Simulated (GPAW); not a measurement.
Computed results, one entry a study.

```xyz
6
Lattice="4.260 0.000 0.000 0.000 4.260 0.000 0.000 0.000 4.260" Properties=species:S:1:pos:R:3 pbc="T T T" subject="Quasiparticle gap of Cu2O (Cuprite) in GPAW" method="DFT, PBE, plane waves, PAW (and 1 further level or step)" program="GPAW 26.7.0" settings_of_one_run="cutoff 600 eV, GPAW PAW setups 1.2.1 data release, 4×4×4 k-mesh, nbands 332" cost="4 runs, 3.7 min in all on 4 MPI ranks of Intel Xeon 6975P-C (Granite Rapids), shared host (the runs of this entry)" notes="The database entry behind the starting cell differs from later determinations by our own check (0.1 to 0.3 % short, probably kX units). The cell and positions come from the Crystallography Open Database and are kept as given unless a step says otherwise. Limits: no spin polarisation. Bands and cutoff are finite, so the gap is not at the basis limit. The miss can reach some tenths of an eV and take either sign; the mesh is an error of its own. The 4×4×4 mesh is coarse for this cell, which bears on the long-range parts of exchange and screening." pbe_gap="0.54 eV, direct" g0w0_gap_on_the_mesh="1.27 eV" gw_settings="4×4×4 mesh, 322 bands, screening to 150 eV, Godby-Needs plasmon pole" known_limits="not at the basis limit; d shell near the gap, gap tends to lie low; coarse k mesh"
Cu    1.065    1.065    1.065
Cu    1.065    3.195    3.195
Cu    3.195    3.195    1.065
Cu    3.195    1.065    3.195
O     0.000    0.000    0.000
O     2.130    2.130    2.130
```

[Paths, hosts, dates, memory and timing lines, banners, echoed tables and standing remarks are left out of the program output.]

[Logs are printed without paths, hosts, clocks, repeated set-up lines and the standing remarks that a program may print on its own settings, such as how far it seeks lower states.]

[Runs of the session that timed out or met a known fault of the program may be left out.]

[Hosts, paths, dates, database ids (printed as entryN), source tags and the programs' standing remarks are cut or masked in the printed files.]
